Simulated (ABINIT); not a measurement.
# Zero-point renormalisation of the gap of BaS by perturbation theory, part 2 of 3

Wanted: Fan–Migdal and Debye–Waller terms at the band edges of BaS, and their convergence with the wavevector mesh.

ABINIT 10.8.3; DFT LDA, scalar-relativistic, plane waves, PseudoDojo norm-conserving pseudopotentials.

So far. Step 4 (Linear response on the coarse mesh): The ε∞ is isotropic, 5.20. Step 7 (The electron–phonon self-energy, k-mesh 8×8×8, fine …): On the mass shell the zero-point shift moves by +118 meV from the mesh before. The relaxed cell has a = 6.285 Å (conventional setting).

## (8) The electron–phonon self-energy, k-mesh 16×16×16, fine mesh 16×16×16

A denser mesh for the sum, with the potentials interpolated from the coarse one.

File eph_q16.abi:

```
# electron-phonon self-energy
optdriver 7
eph_task 4
getddb_filepath "merged_DDB"
getdvdb_filepath "merged_DVDB"
getwfk_filepath "nscf16_18o_WFK"
getpot_filepath "gso_POT"
ddb_ngqpt 4 4 4
eph_ngqpt_fine 16 16 16
eph_stern 1
eph_intmeth 1
zcut 0.01 eV
tmesh 0.0 100.0 9
gw_qprange 0
symsigma 1
eph_frohl_ntheta 12
nfreqsp 241
freqspmax 2.4 eV
prtphdos 0
mixprec 1
boxcutmin 1.1
tolwfr 1.0d-14

# basis, mesh and filling
ecut 28.5
ngkpt 16 16 16
nshiftk 1
shiftk 0.0 0.0 0.0
istwfk *1
occopt 1
nband 18
nstep 100
diemac 9.0
prtebands 0
prtgsr 0

# cell and atoms
acell 3*1.0 Angstrom
rprim 
    -3.142643506 0.0 3.142643506
    0.0 3.142643506 3.142643506
    -3.142643506 3.142643506 0.0
ntypat 2
znucl 56 16
natom 2
typat 1 2
xred 
    0.0 0.0 0.0
    0.5 0.5 0.5
pp_dirpath "./pseudo"
pseudos "Ba.upf, S.upf"
```

Command:

```sh
> OMP_NUM_THREADS=1 mpirun -n 4 abinit eph_q16.abi > eph_q16.log
```

Numbers of over 12 decimals in the logs are rounded to 6 here.

The log of the run:

```text
- input  file    -> eph_q16.abi
- output file    -> eph_q16.abo
- root for input  files -> eph_q16i
- root for output files -> eph_q16o

 Symmetries : space group Fm -3 m (#225); Bravais cF (face-center cubic)
================================================================================
 Values of the parameters that define the memory need of the present run
     intxc =       0    ionmov =       0      iscf =       7    lmnmax =       6
     lnmax =       6     mgfft =      24  mpssoang =       3    mqgrid =    3001
[...]
tolwfr      1.00000000E-14
            tmesh      0.00000000E+00  1.00000000E+02  9.00000000E+00
            typat      1  2
           xangst      0.0000000000E+00  0.0000000000E+00  0.0000000000E+00
[...]
xcart      0.0000000000E+00  0.0000000000E+00  0.0000000000E+00
                      -5.9387355377E+00  5.9387355377E+00  5.9387355377E+00
             xred      0.0000000000E+00  0.0000000000E+00  0.0000000000E+00
                       5.0000000000E-01  5.0000000000E-01  5.0000000000E-01
             zcut      3.67493222E-04 Hartree
            znucl       56.00000   16.00000

================================================================================
```

Elapsed: 2 min, on 4 MPI ranks of Arm Neoverse N1, shared host; peak memory 0.16 GiB; 7.8 min of CPU time.

Bands 1 to 8 are filled; E_QP and Z are left blank where the level sits near a pole and the linearised equation fails. Self energy, by row:

```
T (K)   k1   k2  k3  band  E_KS (eV)  E_QP (eV)  E_QP - E_KS (eV)  Re Sigma(E_KS) (eV)  Im Sigma(E_KS) (eV)      Z  Fan-Migdal (eV)  Debye-Waller (eV)
    0    0    0   0     6      3.868      3.928              0.06                 0.08               -0.003  0.751           -0.283              0.363
    0    0    0   0     7      3.868      3.928              0.06                 0.08               -0.003  0.751           -0.283              0.363
    0    0    0   0     8      3.868      3.928              0.06                 0.08               -0.003  0.751           -0.283              0.363
    0    0    0   0     9      7.434      7.366            -0.068               -0.073               -0.004  0.929            -0.27              0.197
  300    0    0   0     6      3.868      3.953             0.085                0.134               -0.022   0.63           -1.087              1.222
  300    0    0   0     7      3.868      3.953             0.085                0.134               -0.022   0.63           -1.087              1.222
  300    0    0   0     8      3.868      3.953             0.085                0.134               -0.022   0.63           -1.087              1.222
  300    0    0   0     9      7.434      7.327            -0.107               -0.137               -0.018  0.779           -0.897               0.76
  600    0    0   0     6      3.868      3.981             0.113                0.224               -0.054  0.505            -2.15              2.374
  600    0    0   0     7      3.868      3.981             0.113                0.224               -0.054  0.505            -2.15              2.374
  600    0    0   0     8      3.868      3.981             0.113                0.224               -0.054  0.505            -2.15              2.374
  600    0    0   0     9      7.434      7.289            -0.145               -0.232               -0.036  0.625           -1.717              1.486
    0  0.5  0.5   0     7      3.768      3.827             0.059                0.081               -0.004  0.726           -0.277              0.358
    0  0.5  0.5   0     8      3.768      3.827             0.059                0.081               -0.004  0.726           -0.277              0.358
    0  0.5  0.5   0     9       5.73       5.69             -0.04               -0.045               -0.001   0.89           -0.057              0.012
  300  0.5  0.5   0     7      3.768          -                 -                0.148               -0.022      -           -1.107              1.255
  300  0.5  0.5   0     8      3.768          -                 -                0.148               -0.022      -           -1.107              1.255
  300  0.5  0.5   0     9       5.73      5.696            -0.034               -0.048               -0.005  0.713           -0.086              0.038
  600  0.5  0.5   0     7      3.768          -                 -                0.258               -0.051      -           -2.186              2.443
  600  0.5  0.5   0     8      3.768          -                 -                0.258               -0.051      -           -2.186              2.443
  600  0.5  0.5   0     9       5.73      5.697            -0.033               -0.062               -0.012  0.532           -0.136              0.074
```

Non-adiabatic Allen-Heine-Cardona theory, fixed cell. Table of shift of the fundamental gap, on the mass shell by temperature:

```csv
temperature (K),"shift of the fundamental gap, on the mass shell (meV)"
0,-125
100,-129
200,-152
300,-182
400,-216
500,-250
600,-286
700,-321
800,-357
```

On the mass shell the zero-point shift moves by +44 meV from the mesh before.

## (9) Bands for the sum, k-mesh 24×24×24

The geometry of step 5 again, with the k-mesh changed.

File nscf24_18.abi:

```
# bands on the mesh of the sum
iscf -2
getden_filepath "gso_DEN"
tolwfr 1.0d-16
nbdbuf 4
prtwf 1

# basis, mesh and filling
ecut 28.5
ngkpt 24 24 24
nshiftk 1
shiftk 0.0 0.0 0.0
istwfk *1
occopt 1
nband 22
nstep 100
diemac 9.0
prtebands 0
prtgsr 0

# cell and atoms
acell 3*1.0 Angstrom
rprim 
    -3.142643506 0.0 3.142643506
    0.0 3.142643506 3.142643506
    -3.142643506 3.142643506 0.0
ntypat 2
znucl 56 16
natom 2
typat 1 2
xred 
    0.0 0.0 0.0
    0.5 0.5 0.5
pp_dirpath "./pseudo"
pseudos "Ba.upf, S.upf"
```

The mesh is denser.

Command:

```sh
> OMP_NUM_THREADS=1 mpirun -n 4 abinit nscf24_18.abi > nscf24_18.log
```

The log of the run:

```text
- input  file    -> nscf24_18.abi
- output file    -> nscf24_18.abo
- root for input  files -> nscf24_18i
- root for output files -> nscf24_18o

 Symmetries : space group Fm -3 m (#225); Bravais cF (face-center cubic)
================================================================================
 Values of the parameters that define the memory need of the present run
     intxc =       0    ionmov =       0      iscf =      -2    lmnmax =       6
     lnmax =       6     mgfft =      45  mpssoang =       3    mqgrid =    3001
[...]
[...]
                       outvars : Printing only first  50 k-points.
           xangst      0.0000000000E+00  0.0000000000E+00  0.0000000000E+00
[...]
xcart      0.0000000000E+00  0.0000000000E+00  0.0000000000E+00
                      -5.9387355377E+00  5.9387355377E+00  5.9387355377E+00
             xred      0.0000000000E+00  0.0000000000E+00  0.0000000000E+00
                       5.0000000000E-01  5.0000000000E-01  5.0000000000E-01
            znucl       56.00000   16.00000

================================================================================
```

Elapsed: 6.2 min, on 4 MPI ranks; peak memory 0.18 GiB; 25 min of CPU time.

## (10) Self-energy, k-mesh 24×24×24, fine mesh 24×24×24

A denser mesh for the sum, with the potentials interpolated from the coarse one.

eph_q24.abi, as its differences from eph_q16.abi of step 8:

```diff
@@ -5,6 +5,6 @@
 getdvdb_filepath "merged_DVDB"
-getwfk_filepath "nscf16_18o_WFK"
+getwfk_filepath "nscf24_18o_WFK"
 getpot_filepath "gso_POT"
 ddb_ngqpt 4 4 4
-eph_ngqpt_fine 16 16 16
+eph_ngqpt_fine 24 24 24
 eph_stern 1
@@ -25,3 +25,3 @@
 ecut 28.5
-ngkpt 16 16 16
+ngkpt 24 24 24
 nshiftk 1
```

Command:

```sh
> OMP_NUM_THREADS=1 mpirun -n 4 abinit eph_q24.abi > eph_q24.log
```

The log of the run:

```text
- input  file    -> eph_q24.abi
- output file    -> eph_q24.abo
- root for input  files -> eph_q24i
- root for output files -> eph_q24o

 Symmetries : space group Fm -3 m (#225); Bravais cF (face-center cubic)
================================================================================
 Values of the parameters that define the memory need of the present run
     intxc =       0    ionmov =       0      iscf =       7    lmnmax =       6
     lnmax =       6     mgfft =      24  mpssoang =       3    mqgrid =    3001
[...]
tolwfr      1.00000000E-14
            tmesh      0.00000000E+00  1.00000000E+02  9.00000000E+00
            typat      1  2
           xangst      0.0000000000E+00  0.0000000000E+00  0.0000000000E+00
[...]
xcart      0.0000000000E+00  0.0000000000E+00  0.0000000000E+00
                      -5.9387355377E+00  5.9387355377E+00  5.9387355377E+00
             xred      0.0000000000E+00  0.0000000000E+00  0.0000000000E+00
                       5.0000000000E-01  5.0000000000E-01  5.0000000000E-01
             zcut      3.67493222E-04 Hartree
            znucl       56.00000   16.00000

================================================================================
```

Wall time 5.5 min (4 MPI ranks); peak memory 0.28 GiB.

Bands 1 to 8 are filled; E_QP and Z are left blank where the level sits near a pole and the linearised equation fails. Self energy, by row:

```csv
T (K),k1,k2,k3,band,E_KS (eV),E_QP (eV),E_QP - E_KS (eV),Re Sigma(E_KS) (eV),Im Sigma(E_KS) (eV),Z,Fan-Migdal (eV),Debye-Waller (eV)
0,0,0,0,6,3.868,3.92,0.052,0.077,-0.005,0.672,-0.287,0.364
0,0,0,0,7,3.868,3.92,0.052,0.077,-0.005,0.672,-0.287,0.364
0,0,0,0,8,3.868,3.92,0.052,0.077,-0.005,0.672,-0.287,0.364
0,0,0,0,9,7.434,7.377,-0.057,-0.065,-0.005,0.872,-0.263,0.198
300,0,0,0,6,3.868,-,-,0.132,-0.037,-,-1.104,1.236
300,0,0,0,7,3.868,-,-,0.132,-0.037,-,-1.104,1.236
300,0,0,0,8,3.868,-,-,0.132,-0.037,-,-1.104,1.236
300,0,0,0,9,7.434,7.344,-0.09,-0.146,-0.021,0.614,-0.916,0.77
600,0,0,0,6,3.868,-,-,0.223,-0.094,-,-2.179,2.403
600,0,0,0,7,3.868,-,-,0.223,-0.094,-,-2.179,2.403
600,0,0,0,8,3.868,-,-,0.223,-0.094,-,-2.179,2.403
600,0,0,0,9,7.434,-,-,-0.265,-0.043,-,-1.769,1.505
0,0.5,0.5,0,7,3.768,3.82,0.052,0.078,-0.006,0.66,-0.28,0.358
0,0.5,0.5,0,8,3.768,3.82,0.052,0.078,-0.006,0.66,-0.28,0.358
0,0.5,0.5,0,9,5.73,5.697,-0.033,-0.04,-0.002,0.817,-0.052,0.012
300,0.5,0.5,0,7,3.768,-,-,0.141,-0.046,-,-1.129,1.27
300,0.5,0.5,0,8,3.768,-,-,0.141,-0.046,-,-1.129,1.27
300,0.5,0.5,0,9,5.73,5.701,-0.029,-0.052,-0.014,0.556,-0.09,0.039
600,0.5,0.5,0,7,3.768,-,-,0.243,-0.115,-,-2.231,2.474
600,0.5,0.5,0,8,3.768,-,-,0.243,-0.115,-,-2.231,2.474
600,0.5,0.5,0,9,5.73,-,-,-0.08,-0.034,-,-0.155,0.075
```

Non-adiabatic Allen-Heine-Cardona theory, fixed cell. Shift of the fundamental gap, on the mass shell against temperature:

| temperature (K) | shift of the fundamental gap, on the mass shell (meV) |
| --- | --- |
| 0 | -117 |
| 100 | -122 |
| 200 | -149 |
| 300 | -184 |
| 400 | -223 |
| 500 | -262 |
| 600 | -303 |
| 700 | -344 |
| 800 | -387 |

On the mass shell the zero-point shift moves by +8 meV from the mesh before.

## (11) Self-energy on 24×24×24, no Fröhlich term, k-mesh 24×24×24, fine mesh 24×24×24

eph_q24-nofrohl.abi, as its differences from eph_q24.abi of step 10:

```diff
@@ -15,3 +15,3 @@
 symsigma 1
-eph_frohl_ntheta 12
+eph_frohl_ntheta 0
 nfreqsp 241
```

Command:

```sh
> OMP_NUM_THREADS=1 mpirun -n 4 abinit eph_q24-nofrohl.abi > eph_q24-nofrohl.log
```

The log of the run:

```text
- input  file    -> eph_q24-nofrohl.abi
- output file    -> eph_q24-nofrohl.abo
- root for input  files -> eph_q24-nofrohli
- root for output files -> eph_q24-nofrohlo

 Symmetries : space group Fm -3 m (#225); Bravais cF (face-center cubic)
================================================================================
 Values of the parameters that define the memory need of the present run
     intxc =       0    ionmov =       0      iscf =       7    lmnmax =       6
     lnmax =       6     mgfft =      24  mpssoang =       3    mqgrid =    3001
[...]
tolwfr      1.00000000E-14
            tmesh      0.00000000E+00  1.00000000E+02  9.00000000E+00
            typat      1  2
           xangst      0.0000000000E+00  0.0000000000E+00  0.0000000000E+00
[...]
xcart      0.0000000000E+00  0.0000000000E+00  0.0000000000E+00
                      -5.9387355377E+00  5.9387355377E+00  5.9387355377E+00
             xred      0.0000000000E+00  0.0000000000E+00  0.0000000000E+00
                       5.0000000000E-01  5.0000000000E-01  5.0000000000E-01
             zcut      3.67493222E-04 Hartree
            znucl       56.00000   16.00000

================================================================================
```

It took 5.6 min on 4 MPI ranks; peak memory 0.28 GiB; 22 min of CPU time.

This step gave:

```yaml
zero_point_shift_linearised: -50 meV
zero_point_shift_on_the_mass_shell: -71 meV
valence_shift: 54 meV, on the mass shell, 0 K
conduction_shift: -17 meV, on the mass shell, 0 K
gap_shift_at_300_k: -138 meV
```

(Part 2 of 3 ends here.)

[Launcher and loader lines and one remark on files are left out of these logs.]

[Logs are printed without paths, hosts, clocks, repeated set-up lines and the standing remarks that a program may print on its own settings, such as how far it seeks lower states.]

[Hosts, paths, dates, database ids (printed as entryN), source tags and the programs' standing remarks are cut or masked in the printed files.]
